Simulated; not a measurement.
## CrAgSe2: the spin model worked by hand

Given the computed couplings of CrAgSe2, work out by hand what they imply, and check the program's own numbers.

Method: PBE with U = 3.5 eV on Cr d; plane-wave spin-polarised DFT, collinear, PAW, exchange couplings from one run's states; PAW set soft_1.

## (1) The structure

The structure is trigonal, space group R3m (No. 160). The conventional cell has a = 3.682 Å, b = 3.682 Å, c = 21.230 Å, α = 90.00°, β = 90.00°, γ = 120.00°. Nearest to Cr lie 6 Se at 2.46 to 2.59 Å. Nearest to Ag lie 4 Se at 2.46 to 2.85 Å. Se has 1 Ag at 2.46 Å and 3 Cr at 2.59 Å nearest. Nearest to Se lie 3 Cr at 2.46 Å and 3 Ag at 2.85 Å. Farther neighbours and most contacts between anions are not listed.

Coordinates:

```cif
data_structure
_symmetry_space_group_name_H-M 'P 1'
_symmetry_Int_Tables_number 1
_cell_length_a 7.3891
_cell_length_b 7.3891
_cell_length_c 7.3891
_cell_angle_alpha 28.855
_cell_angle_beta 28.855
_cell_angle_gamma 28.855
_cell_volume 83.09
loop_
_atom_site_label
_atom_site_type_symbol
_atom_site_fract_x
_atom_site_fract_y
_atom_site_fract_z
_atom_site_occupancy
Cr1 Cr 0.00000 0.00000 0.00000 1
Ag2 Ag 0.14800 0.14800 0.14800 1
Se3 Se 0.26400 0.26400 0.26400 1
Se4 Se 0.72500 0.72500 0.72500 1
```

## (2) The couplings

File input.yaml:

```yaml
crystal:
  lattice:
    - [1.841, 1.0629018456, 7.0766666667]
    - [-1.841, 1.0629018456, 7.0766666667]
    - [0.0, -2.1258036912, 7.0766666667]
  atoms:
    - { symbol: Cr, position: [0.0, 0.0, 0.0], spin: 3.1 }
    - { symbol: Ag, position: [0.148, 0.148, 0.148] }
    - { symbol: Se, position: [0.264, 0.264, 0.264] }
    - { symbol: Se, position: [0.725, 0.725, 0.725] }
magnetization:
  spin_polarized: true
kpoints:
  mp_grid: { grid: [8, 8, 8] }
  band_path:
    path:
      - [0.0, 0.0, 0.0]
      - [-0.5, -0.5, -0.5]
      - [-0.5, -0.1817063116, -0.8182936884]
      - [-0.1817063116, 0.1817063116, -0.5]
      - [0.0, 0.0, -0.5]
      - [0.0, 0.0, 0.0]
      - [0.0, 0.3408531558, -0.3408531558]
    npoints: 11
hamiltonian:
  xc: pbe
  hubbard:
    sites: [{ species: Cr, l: d, u_eff: 3.5, starting_ns: occupation_matrices }]
    projectors: ortho-atomic
  pseudopotentials: { kind: paw, paw: { folder: soft_1 } }
scf:
  occupations: { method: fermi_dirac, width: 0.05 }
  lower_state_search: "off"
output:
  write_bands: true
  eigenstates:
    nscf_kmesh: { grid: [10, 10, 10] }
    top_band: c66
    exchange_couplings: { magnetic: [{ species: Cr }] }
checkpoint:
  read: ground.run
```

The run is started by

```console
$ dft run input.yaml --threads 4 --pin off --max-ram 8192MiB --backend cpu --events-out ev --progress --plain --runs-dir out
```

Numbers of over 12 decimals in the logs are rounded to 6 here.

What it wrote:

```text
[...]
k-point 1 ↑: bands = [... 29 lower, 7.7754, 7.8795, 9.8943, 10.0798, 10.6902, 11.7494, 12.5137, 13.0058, ... 4 higher]
  k-point 2 ↑: bands = [... 29 lower, 7.5363, 7.8566, 9.0004, 10.0945, 10.2318, 11.0431, 12.3346, 13.9122, ... 4 higher]
  k-point 64 ↓: bands = [... 29 lower, 10.3513, 10.3513, 13.3753, 13.3753, 13.9065, 14.5152, 14.9449, 14.9449, ... 4 higher]
Occupation matrices written to <dir>
[key lines of the parts left out:]
SCF converged after 13 iterations
Magnetization: 3.0017 μB (34.0008 up, 30.9992 down)
Free energy (F): -21905.757294 eV
Fermi energy:    10.764728 eV
```

Elapsed: 3.9 min, on 4 threads of AMD EPYC 9R45, shared host; peak memory 3.7 GiB.

This run about the ferromagnetic state, at constrained moments, gave the couplings below. The convention is E = −Σ J_ij e_i·e_j over ordered pairs of unit vectors, so every pair counts twice and J > 0 favours parallel moments. The Cr atoms that carry the moments see the same couplings, so one of them stands for all; s is +1 for neighbours whose moment is parallel in this state and −1 for opposed ones.

| distance (Å) | neighbours z | s | J (meV) |
| --- | --- | --- | --- |
| 3.68 | 6 | +1 | 6.64 |
| 6.38 | 6 | +1 | 0.889 |
| 7.36 | 6 | +1 | -1.05 |

Shells beyond 7.36 Å are left out: from this cut on the running sum stays, over the next shells, within 2.5 % of the sum out to 11.1 Å, so closeness to the program's value is partly built in; the exercise shows the formula.

## (3) Mean-field temperature

Replace the neighbours of one spin by their thermal mean, ⟨e_j⟩ = s_j m ẑ. Since each pair enters the energy twice, the spin feels E = −h e_z with h = 2 J₀ m and J₀ = Σ z s J. A classical unit vector in this field has m = L(h/k_BT), and the Langevin function starts as L(x) ≈ x/3. A solution with m ≠ 0 first appears where 2 J₀/(3 k_BT) = 1.

| distance (Å) | z × s × J | term (meV) | running J₀ (meV) | 2 J₀/3k_B (K) |
| --- | --- | --- | --- | --- |
| 3.68 | 6 × (+1) × (6.64) | 39.8 | 39.8 | 308 |
| 6.38 | 6 × (+1) × (0.889) | 5.33 | 45.2 | 349 |
| 7.36 | 6 × (+1) × (-1.05) | -6.30 | 38.9 | 301 |

With k_B = 0.08617 meV/K: T = 2 × 38.87 / (3 × 0.08617) = 301 K. The program, summing all shells, gives 307 K.

## (4) Spin waves

A small precession e_i ∝ exp(iq·R_i) about the ferromagnet obeys ħω(q) = (2g/μ)[J(0) − J(q)], without damping, with g = 2, μ = 3.003 the moment in Bohr magnetons that a rotation carries, and J(q) = Σ J cos(q·R). At the point L, q = (0.000, 0.000, -0.500) in fractions of the reciprocal vectors:

| distance (Å) | z | Σ cos(q·R) | (z − Σ cos) × J (meV) |
| --- | --- | --- | --- |
| 3.68 | 6 | -2.00 | 53.1 |
| 6.38 | 6 | -2.00 | 7.11 |
| 7.36 | 6 | 6.00 | 0 |

The sum is 60.2 meV, so ħω = 4 × 60.23 / 3.003 = 80.2 meV. The program's branch has 79.4 meV there.

## (5) A check against total energies

The energy of a collinear order is −Σ z s J a spin, with the signs s of that order. Summed by program over every pair out to 11.1 Å, against the free energies of self-consistent runs at a smearing of 0.05 eV (meV a magnetic atom, above «ferro +»; q in fractions of the reciprocal vectors of the smallest cell):

| typed order | from the couplings | self-consistent | largest moment (μB) |
| --- | --- | --- | --- |
| antiferro q=(0,0,1/2) +− | 59.2 | 56.6 | 3.03 |

## (6) Results

```yaml
j0_from_the_table: 38.9 meV
mean_field_temperature_by_hand: 301 K
mean_field_temperature_of_the_program: 307 K
magnon_at_l_by_hand_and_by_the_program: 80.2 and 79.4 meV
```

In words: The table gives J₀ = 38.9 meV and a mean-field temperature of 301 K, 2.0 % from the program's value. Summed by distance, the neighbours at 3.68 Å support the order most, with 39.8 meV. The negative terms, 1 of 3, work against the order and lower J₀ by 6.30 meV together. The couplings miss the energies of the other orders by up to 5 %; leaving out the last 1 Å of pairs moves the sums by up to 0.528 meV. Couplings as large as those listed do not join the spins in all three directions, so the real order hangs on weaker ones, and an isotropic model of layers or chains alone would not order above 0 K. Fluctuations lower the estimate: 141 K by Tyablikov, against 307 K in mean field. The measured 32 K (Neel temperature; “The planar triangular S=3/2 magnet AgCrSe2: magnetic frustration, short range correlations, and field tuned anisotropic cycloidal magnetic order” (2021, arxiv:2109.02582)) is not set against the computed temperatures: the state computed is of another kind than the measured one, or its couplings lead away from it.

Caveats: This exercise is set only for crystals whose listed pairs give the program's mean-field value within 4 %, so that agreement is no test of the method. Temperatures are for classical spins of fixed length. The cell is a database entry; whether it is the phase that this substance takes at low temperature was not checked, so the results belong to this structure alone. Left out of this account: 1 Monte Carlo run that failed a check (kept pairs that miss the full mean field or do not join the spins in all directions, a cold end out of equilibrium, or a doubtful anisotropy). The program's own search for lower states was off in the run that this rests on. This state has no gap, for one spin at least. Whether the real crystal is a metal was not checked: correlation or a distortion that this level or cell lacks can open a gap in such compounds, and a U can create order in a metal.

[Logs and program files are shortened in this print: banners, set-up blocks, solver, clock and traceback lines can be left out without a mark of their own.]

[Logs are printed without paths, hosts, clocks, repeated set-up lines and the standing remarks that a program may print on its own settings, such as how far it seeks lower states.]

[Hosts, paths, dates, database ids (printed as entryN), source tags and the programs' standing remarks are cut or masked in the printed files.]

[Where a cell is said to come from a database of computed structures, the database is the Materials Project.]
